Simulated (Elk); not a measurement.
**BaFeO3: moments or none**

Aim: find out whether BaFeO3 carries moments when they start parallel, and what they gain.

Main program and level: Elk 11.2.3 (patched build); PBE; all-electron APW+lo, Dirac cores, scalar-relativistic bands.

The database entry behind the starting cell differs from later determinations by our own check (an axis about 1.3 % long against later determinations), so it need not match the best structure at ambient conditions.

## 1. The structure

Symmetry: Pm-3m, No. 221, cubic system. Conventional cell: a = 4.020 Å, b = 4.020 Å, c = 4.020 Å, α = 90.00°, β = 90.00°, γ = 90.00°. Ba has 12 O at 2.84 Å nearest. Nearest to Fe lie 6 O at 2.01 Å. O has 2 Fe at 2.01 Å and 4 Ba at 2.84 Å nearest. Farther neighbours and most contacts between anions are not listed.

Coordinates:

```cif
data_structure
_symmetry_space_group_name_H-M 'Pm-3m'
_symmetry_Int_Tables_number 221
_cell_length_a 4.0200
_cell_length_b 4.0200
_cell_length_c 4.0200
_cell_angle_alpha 90.000
_cell_angle_beta 90.000
_cell_angle_gamma 90.000
_cell_volume 64.96
loop_
_atom_site_label
_atom_site_type_symbol
_atom_site_symmetry_multiplicity
_atom_site_Wyckoff_symbol
_atom_site_fract_x
_atom_site_fract_y
_atom_site_fract_z
_atom_site_occupancy
Ba1 Ba 1 a 0.00000 0.00000 0.00000 1
Fe1 Fe 1 b 0.50000 0.50000 0.50000 1
O1 O 3 c 0.50000 0.50000 0.00000 1
```

## 2. Order 1, typed as ferro +

Parallel moments need no larger cell; this start tests for a ferromagnetic state only.

The last three numbers of an atom's line are a seed field in its sphere. It points against the wanted moment and shrinks by the factor reducebf each loop.

The input, elk.in:

```
tasks
  0
  33
  73

xctype
  20

reducebf
  0.6

epsengy
  1e-05

maxscl
  100

rgkmax
  7.0

nempty
  12

swidth
  0.003

lmaxi
  3

spinpol
  .true.

sppath
  './'

avec
  7.59669902100 0.00000000000 0.00000000000
  0.00000000000 7.59669902100 0.00000000000
  0.00000000000 0.00000000000 7.59669902100

atoms
  3
  'Ba.in'
  1
  0.0000000000 0.0000000000 0.0000000000   0.000000 0.000000 0.000000
  'Fe.in'
  1
  0.5000000000 0.5000000000 0.5000000000   0.000000 0.000000 -0.300000
  'O.in'
  3
  0.5000000000 0.5000000000 0.0000000000   0.000000 0.000000 0.000000
  0.0000000000 0.5000000000 0.5000000000   0.000000 0.000000 0.000000
  0.5000000000 0.0000000000 0.5000000000   0.000000 0.000000 0.000000

ngridk
  6 6 6

plot3d
  0 0 0
  1 0 0
  0 1 0
  0 0 1
  21 21 21
```

On the command line:

```
OMP_NUM_THREADS=4 elk
```

Numbers of over 12 decimals in the logs are rounded to 6 here.

Output:

```text
┌─────────────────────────┐
│ Elk code version 11.2.3 │
└─────────────────────────┘

All units are atomic (Hartree, Bohr, etc.)

┌─────────────────────────────────────────────────┐
│ Ground-state run starting from atomic densities │
└─────────────────────────────────────────────────┘

Lattice vectors :
   7.596699021       0.000000000       0.000000000
   0.000000000       7.596699021       0.000000000
   0.000000000       0.000000000       7.596699021

Reciprocal lattice vectors :
  0.8270941484       0.000000000       0.000000000
   0.000000000      0.8270941484       0.000000000
   0.000000000       0.000000000      0.8270941484

Unit cell volume      :    438.4042548
Brillouin zone volume :   0.5658024774

Muffin-tin inner radius fraction :   0.1000000000E-01

Nuclei treated as point charges

Species : 1 (Ba)
 parameters loaded from : Ba.in
 name : barium
 nuclear charge    :   -56.00000000
 electronic charge :    56.00000000
 atomic mass :    250331.8071
 muffin-tin radius :    2.800000000
 number of radial points in muffin-tin :   1393
 inner part over the whole radius :   0.9950032293E-02
 number on inner part of muffin-tin    :    996
 approximate nuclear radius :   0.9171481901E-04
 number of mesh points to nuclear radius :    504
 atomic positions (lattice), magnetic fields (Cartesian) :
  1 :   0.00000000  0.00000000  0.00000000    0.00000000  0.00000000  0.00000000

Species : 2 (Fe)
 parameters loaded from : Fe.in
 name : iron
 nuclear charge    :   -26.00000000
 electronic charge :    26.00000000
 atomic mass :    101799.2075
 muffin-tin radius :    2.141914006
 number of radial points in muffin-tin :    993
 inner part over the whole radius :   0.9919286542E-02
 number on inner part of muffin-tin    :    698
 approximate nuclear radius :   0.7160107270E-04
 number of mesh points to nuclear radius :    334
 atomic positions (lattice), magnetic fields (Cartesian) :
  1 :   0.50000000  0.50000000  0.50000000    0.00000000  0.00000000 -0.30000000

Species : 3 (O)
 parameters loaded from : O.in
 name : oxygen
 nuclear charge    :   -8.000000000
 electronic charge :    8.000000000
 atomic mass :    29165.12205
 muffin-tin radius :    1.606435505
 number of radial points in muffin-tin :    593
 inner part over the whole radius :   0.9821042156E-02
 number on inner part of muffin-tin    :    406
 approximate nuclear radius :   0.5115538663E-04
 number of mesh points to nuclear radius :    174
 atomic positions (lattice), magnetic fields (Cartesian) :
  1 :   0.50000000  0.50000000  0.00000000    0.00000000  0.00000000  0.00000000
  2 :   0.00000000  0.50000000  0.50000000    0.00000000  0.00000000  0.00000000
  3 :   0.50000000  0.00000000  0.50000000    0.00000000  0.00000000  0.00000000

Total number of atoms per unit cell :    5
Total muffin-tin volume :    185.2095994
 ratio of muffin-tin to unit cell volume :   0.4224630518

Spin treatment :
 spin-polarised
 global magnetic field (Cartesian) :    0.000000000       0.000000000       0.000000000
 collinear magnetisation in z-direction

Number of Bravais lattice symmetries :   48
Number of crystal symmetries         :   48
Crystal has inversion symmetry
Real symmetric eigensolver will be used

k-point grid :      6     6     6
k-point offset :    0.000000000       0.000000000       0.000000000
k-point set is reduced with full crystal symmetry group
Total number of k-points :       20

Muffin-tin radius times maximum |G+k| :    7.000000000
 using average radius
Maximum |G+k| for APW functions       :    3.585617181
Maximum (1/2)|G+k|²                   :    6.428325284
Maximum |G| for potential and density :    12.00000000
Constant for pseudocharge density :    8
 order of it for each species :   15  15  15
 order of it for pair densities of each species (exact exchange by exxq0 0: 15) :   15  12   5
Radial integration step length :    1

G-vector grid sizes :     30    30    30
Number of G-vectors :    12893

Maximum angular momentum used for
 APW functions            :    8
 outer part of muffin-tin :    6
 inner part of muffin-tin :    3

Total nuclear charge    :   -106.0000000
Total core charge       :    52.00000000
Total valence charge    :    54.00000000
Total excess charge     :    0.000000000
Total electronic charge :    106.0000000

Effective Wigner radius, rₛ :   0.9957724243

Number of empty states         :     60
Total number of valence states :    176
Total number of core states    :     52

Third-order local-orbitals added for an l without core states : T
Total number of local-orbitals :     65

Exchange-correlation functional :     20     0     0
 Perdew-Burke-Ernzerhof, Phys. Rev. Lett. 77, 3865 (1996)
 gradient requirement :    1
 generalised gradient approximation (GGA)

Smearing type :    3
 Fermi-Dirac
Smearing width :   0.3000000000E-02
Effective electronic temperature (K) :    947.3250744

Mixing type :    3
 Broyden mixing, J. Phys. A: Math. Gen. 17, L317 (1984)

Kohn-Sham potential initialised from atomic data

┌──────────────────────────────┐
│ Self-consistent loop started │
└──────────────────────────────┘

┌─────────────────┐
│ Loop number : 1 │
└─────────────────┘

Energies :
 Fermi                       :     0.142541
 sum of occupied eigenvalues :     -5867.5843050207
 electron kinetic            :      10197.286118541
 core electron kinetic       :      9748.5345756472
 Coulomb                     :     -19556.095677615
 Coulomb potential           :     -15703.211872753
 nuclear-nuclear             :     -1027.0915150280
 electron-nuclear            :     -21375.637081662
 Hartree                     :      2846.6329190748
 Madelung                    :     -11704.489741239
 xc potential                :     -361.47023246570
 xc effective B-field        :    -0.284030
 external B-field            :      0.000000
 exchange                    :     -274.71640771727
 correlation                 :     -5.050162
 electron entropic           :    -0.71378597803610E-03
 total energy                :     -9638.5768422716
 (external B-field energy excluded from total)

Density of states at Fermi energy :    22.56501933
 (states/Hartree/unit cell)

Estimated indirect band gap :   0.7183082882E-02
 from k-point 16 to k-point 4
Estimated direct band gap   :   0.1134666373E-01
 at k-point 3

Charges :
 core                        :    52.00000000
 valence                     :    54.00000000
 interstitial                :    6.612128052
 muffin-tins (core leakage)
  species : 1 (Ba)
   atom 1                    :    53.61484325     (  0.5191472809E-05)
  species : 2 (Fe)
   atom 1                    :    22.87541659     ( -0.2192826773E-06)
  species : 3 (O)
[...]
species : 2 (Fe)
   atom 1                    :    3.596634067
  species : 3 (O)
   atom 1                    :   0.5172850947E-01
   atom 2                    :   0.5172850947E-01
   atom 3                    :   0.5172850947E-01
 total in muffin-tins        :    3.759754330
 total moment                :    3.978252022

┌─────────────────┐
│ Loop number : 2 │
└─────────────────┘

Energies :
 Fermi                       :     0.138580
 sum of occupied eigenvalues :     -5867.5974191276
 electron kinetic            :      10195.411873891
 core electron kinetic       :      9747.2951170168
 Coulomb                     :     -19556.375015409
 Coulomb potential           :     -15702.940092242
 nuclear-nuclear             :     -1027.0915150280
 electron-nuclear            :     -21376.463231521
 Hartree                     :      2847.1797311392
 Madelung                    :     -11704.904969288
 xc potential                :     -359.87824589767
 xc effective B-field        :    -0.284139
 external B-field            :      0.000000
 exchange                    :     -274.72076668883
 correlation                 :     -5.051005
 electron entropic           :    -0.69879522720715E-03
 total energy                :     -9640.7356123767
 (external B-field energy excluded from total)

Density of states at Fermi energy :    22.03867643
 (states/Hartree/unit cell)

Estimated indirect band gap :   0.7227843927E-02
 from k-point 16 to k-point 4
Estimated direct band gap   :   0.1144551183E-01
 at k-point 3

Charges :
 core                        :    52.00000000
 valence                     :    54.00000000
 interstitial                :    6.623708572
 muffin-tins (core leakage)
  species : 1 (Ba)
   atom 1                    :    53.61888289     (  0.5188756248E-05)
  species : 2 (Fe)
   atom 1                    :    22.91641509     ( -0.2192825175E-06)
  species : 3 (O)
   atom 1                    :    7.613664481     ( -0.1718989617E-06)
   atom 2                    :    7.613664481     ( -0.1718989617E-06)
   atom 3                    :    7.613664481     ( -0.1718989617E-06)
 total in muffin-tins        :    99.37629143
 total calculated charge     :    105.9995463
 total charge                :    106.0000000
 error                       :   0.4536949982E-03

Moments :
 interstitial                :   0.2135316859
 muffin-tins
  species : 1 (Ba)
   atom 1                    :   0.7966489095E-02
  species : 2 (Fe)
   atom 1                    :    3.597916159
  species : 3 (O)
   atom 1                    :   0.5303710536E-01
   atom 2                    :   0.5303710536E-01
   atom 3                    :   0.5303710536E-01
 total in muffin-tins        :    3.764993965
 total moment                :    3.978525651

RMS change in Kohn-Sham potential (target) :    2.708637076     (  0.1000000000E-05)
Absolute change in total energy (target)   :    2.158770105     (  0.1000000000E-04)

[... loops 3 to 19 left out ...]

┌──────────────────┐
│ Loop number : 20 │
└──────────────────┘

Energies :
 Fermi                       :     0.243822
 sum of occupied eigenvalues :     -5853.5332787574
 electron kinetic            :      10203.406854989
 core electron kinetic       :      9748.0547380023
 Coulomb                     :     -19561.564598323
 Coulomb potential           :     -15692.338957561
 nuclear-nuclear             :     -1027.0915150280
 electron-nuclear            :     -21397.113672403
 Hartree                     :      2862.6405891079
 Madelung                    :     -11715.395119542
 xc potential                :     -364.38369031033
 xc effective B-field        :    -0.217486
 external B-field            :      0.000000
 exchange                    :     -274.81706882733
 correlation                 :     -5.077900
 electron entropic           :    -0.10585283278336E-02
 total energy                :     -9638.0537702400
 (external B-field energy excluded from total)

Density of states at Fermi energy :    34.52987435
 (states/Hartree/unit cell)

Estimated indirect band gap :   0.1150435074E-01
 from k-point 4 to k-point 7
Estimated direct band gap   :   0.1600702460E-01
 at k-point 5

Charges :
 core                        :    52.00000000
 valence                     :    54.00000000
 interstitial                :    6.799056306
 muffin-tins (core leakage)
  species : 1 (Ba)
   atom 1                    :    53.76126368     (  0.5076047856E-05)
  species : 2 (Fe)
   atom 1                    :    24.15550484     ( -0.2192837449E-06)
  species : 3 (O)
   atom 1                    :    7.094725056     ( -0.1695626644E-06)
   atom 2                    :    7.094725056     ( -0.1695626644E-06)
   atom 3                    :    7.094725056     ( -0.1695626644E-06)
 total in muffin-tins        :    99.20094369
 total calculated charge     :    105.9996863
 total charge                :    106.0000000
 error                       :   0.3136886229E-03

Moments :
 interstitial                :   0.1573644707
 muffin-tins
  species : 1 (Ba)
   atom 1                    :   0.1626835457E-01
  species : 2 (Fe)
   atom 1                    :    3.162904706
  species : 3 (O)
   atom 1                    :   0.1713384765
   atom 2                    :   0.1713384765
   atom 3                    :   0.1713384765
 total in muffin-tins        :    3.693188490
 total moment                :    3.850552960

RMS change in Kohn-Sham potential (target) :   0.1454395330E-06 (  0.1000000000E-05)
Absolute change in total energy (target)   :   0.4049270501E-05 (  0.1000000000E-04)

Convergence targets achieved

┌──────────────────┐
│ Loop number : 21 │
└──────────────────┘

Energies :
 Fermi                       :     0.243822
 sum of occupied eigenvalues :     -5853.5332758496
 electron kinetic            :      10203.406852138
 core electron kinetic       :      9748.0547367154
 Coulomb                     :     -19561.564594513
 Coulomb potential           :     -15692.338957934
 nuclear-nuclear             :     -1027.0915150280
 electron-nuclear            :     -21397.113664542
 Hartree                     :      2862.6405850568
 Madelung                    :     -11715.395115546
 xc potential                :     -364.38368526426
 xc effective B-field        :    -0.217485
 external B-field            :      0.000000
 exchange                    :     -274.81706802527
 correlation                 :     -5.077900
 electron entropic           :    -0.10585300546818E-02
 total energy                :     -9638.0537685273
 (external B-field energy excluded from total)

Density of states at Fermi energy :    34.52991220
 (states/Hartree/unit cell)

Estimated indirect band gap :   0.1150378758E-01
 from k-point 4 to k-point 7
Estimated direct band gap   :   0.1600683976E-01
 at k-point 5

Charges :
 core                        :    52.00000000
 valence                     :    54.00000000
 interstitial                :    6.799056015
 muffin-tins (core leakage)
  species : 1 (Ba)
   atom 1                    :    53.76126364     (  0.5076048026E-05)
  species : 2 (Fe)
   atom 1                    :    24.15550504     ( -0.2192831872E-06)
  species : 3 (O)
   atom 1                    :    7.094725102     ( -0.1695633687E-06)
   atom 2                    :    7.094725102     ( -0.1695633687E-06)
   atom 3                    :    7.094725102     ( -0.1695633687E-06)
 total in muffin-tins        :    99.20094399
 total calculated charge     :    105.9996863
 total charge                :    106.0000000
 error                       :   0.3136887909E-03

Moments :
 interstitial                :   0.1573642879
 muffin-tins
  species : 1 (Ba)
   atom 1                    :   0.1626825873E-01
  species : 2 (Fe)
   atom 1                    :    3.162895707
  species : 3 (O)
   atom 1                    :   0.1713403423
   atom 2                    :   0.1713403423
   atom 3                    :   0.1713403423
 total in muffin-tins        :    3.693184992
 total moment                :    3.850549280

┌──────────────────────────────┐
│ Self-consistent loop stopped │
└──────────────────────────────┘

Wrote STATE.OUT
```

The job ended after 2.1 min (4 threads of Arm Neoverse V2, shared host; peak memory 0.5 GiB; 8.1 min of CPU time).

Spin moment in the muffin-tin sphere by atom:

| atom | spin moment in the muffin-tin sphere (μB) |
| --- | --- |
| Ba1 | 0.02 |
| Fe2 | 3.16 |
| O3 | 0.17 |
| O4 | 0.17 |
| O5 | 0.17 |

Numbers from this step:

```yaml
density_of_states_at_the_fermi_level: 1.269 states/eV/cell
moment_between_the_spheres: 0.1574 μB
magnetization: 3.851 μB
final_state: ferromagnetic
```

After 21 cycles the largest moment stands at 3.16 μB.

(Continued in part 2 of 3.)

[Logs and program files are shortened in this print: banners, set-up blocks, solver, clock and traceback lines can be left out without a mark of their own.]

[Logs are printed without paths, hosts, clocks, repeated set-up lines and the standing remarks that a program may print on its own settings, such as how far it seeks lower states.]

[Hosts, paths, dates, database ids (printed as entryN), source tags and the programs' standing remarks are cut or masked in the printed files.]

[Where a cell is said to come from a database of computed structures, the database is the Materials Project.]
